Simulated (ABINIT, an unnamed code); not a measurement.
Two runs on CaGaSiH (P3m1).

```xyz
4
Lattice="4.0911 0.0000 0.0000 -2.0455 3.5430 0.0000 0.0000 0.0000 4.7628" Properties=species:S:1:pos:R:3 pbc="T T T"
Ca    0.0000    2.3620    0.0000
Ga    0.0000    0.0000    2.6519
Si    2.0455    1.1810    2.0656
H     0.0000    0.0000    4.4056
```

The cell and positions come from the Crystallography Open Database and are kept as given unless a step says otherwise.

The first (ABINIT, G0W0 on LDA, norm-conserving files, 3×3×2 mesh, 63 bands, screening to 114.3 eV, Godby-Needs plasmon pole) moved the gap on the mesh from 0.31 eV to 1.10 eV.

Question: What gap does the second give (ABINIT, G0W0 on LDA, norm-conserving files, 3×3×2 mesh, 130 bands, screening to 176.9 eV, Godby-Needs plasmon pole)?

1.14 eV, that is +0.04 eV from the first. More bands and a higher cutoff deepen the correlation part, unequally for the two edges.

In the G0W0 run levels were corrected at 3 k points alone, so a gap called «on the mesh» is the least over those, and an edge elsewhere would be missed.

A denser mesh or path gives a starting gap of 0.11 eV: the GW mesh misses a band edge, so its gaps are not the fundamental one.

Measured cost of this study's runs, whether or not they are used above (ABINIT, LDA, CaGaSiH, 4 atoms, cutoff 45 Ha), all on 4 MPI ranks of Arm Neoverse V1, shared host:

| run | k-mesh | bands | screening cutoff | frequencies | wall time |
| --- | --- | --- | --- | --- | --- |
| SCF | 6×6×4 | – | – | – | 54 s |
| states at fixed density | 3×3×2 | 142 | – | – | 71 s |
| screening | 3×3×2 | 63 | 4.2 Ha | plasmon pole | 14 s |
| G0W0 self-energy | 3×3×2 | 63 | 4.2 Ha | plasmon pole | 8.3 s |
| screening | 3×3×2 | 130 | 6.5 Ha | plasmon pole | 36 s |
| G0W0 self-energy | 3×3×2 | 130 | 6.5 Ha | plasmon pole | 25 s |

Each time is that of one step. Some steps read the files of earlier runs, which need not all be listed here.

[Paths, hosts, dates, memory and timing lines, banners, echoed tables and standing remarks are left out of the program output.]

[Logs are printed without paths, hosts, clocks, repeated set-up lines and the standing remarks that a program may print on its own settings, such as how far it seeks lower states.]

[Runs of the session that timed out or met a known fault of the program may be left out.]

[Hosts, paths, dates, database ids (printed as entryN), source tags and the programs' standing remarks are cut or masked in the printed files.]

[G0W0 gaps are taken among the corrected bands and points alone; a level outside them can change the order at an edge.]

[Where the unnamed code stands beside ABINIT at settings called matched, ABINIT's density can come from a denser mesh and the files from another edition; pairs whose starting gaps differed by over 0.03 eV were left out, so agreement reads better than it is.]
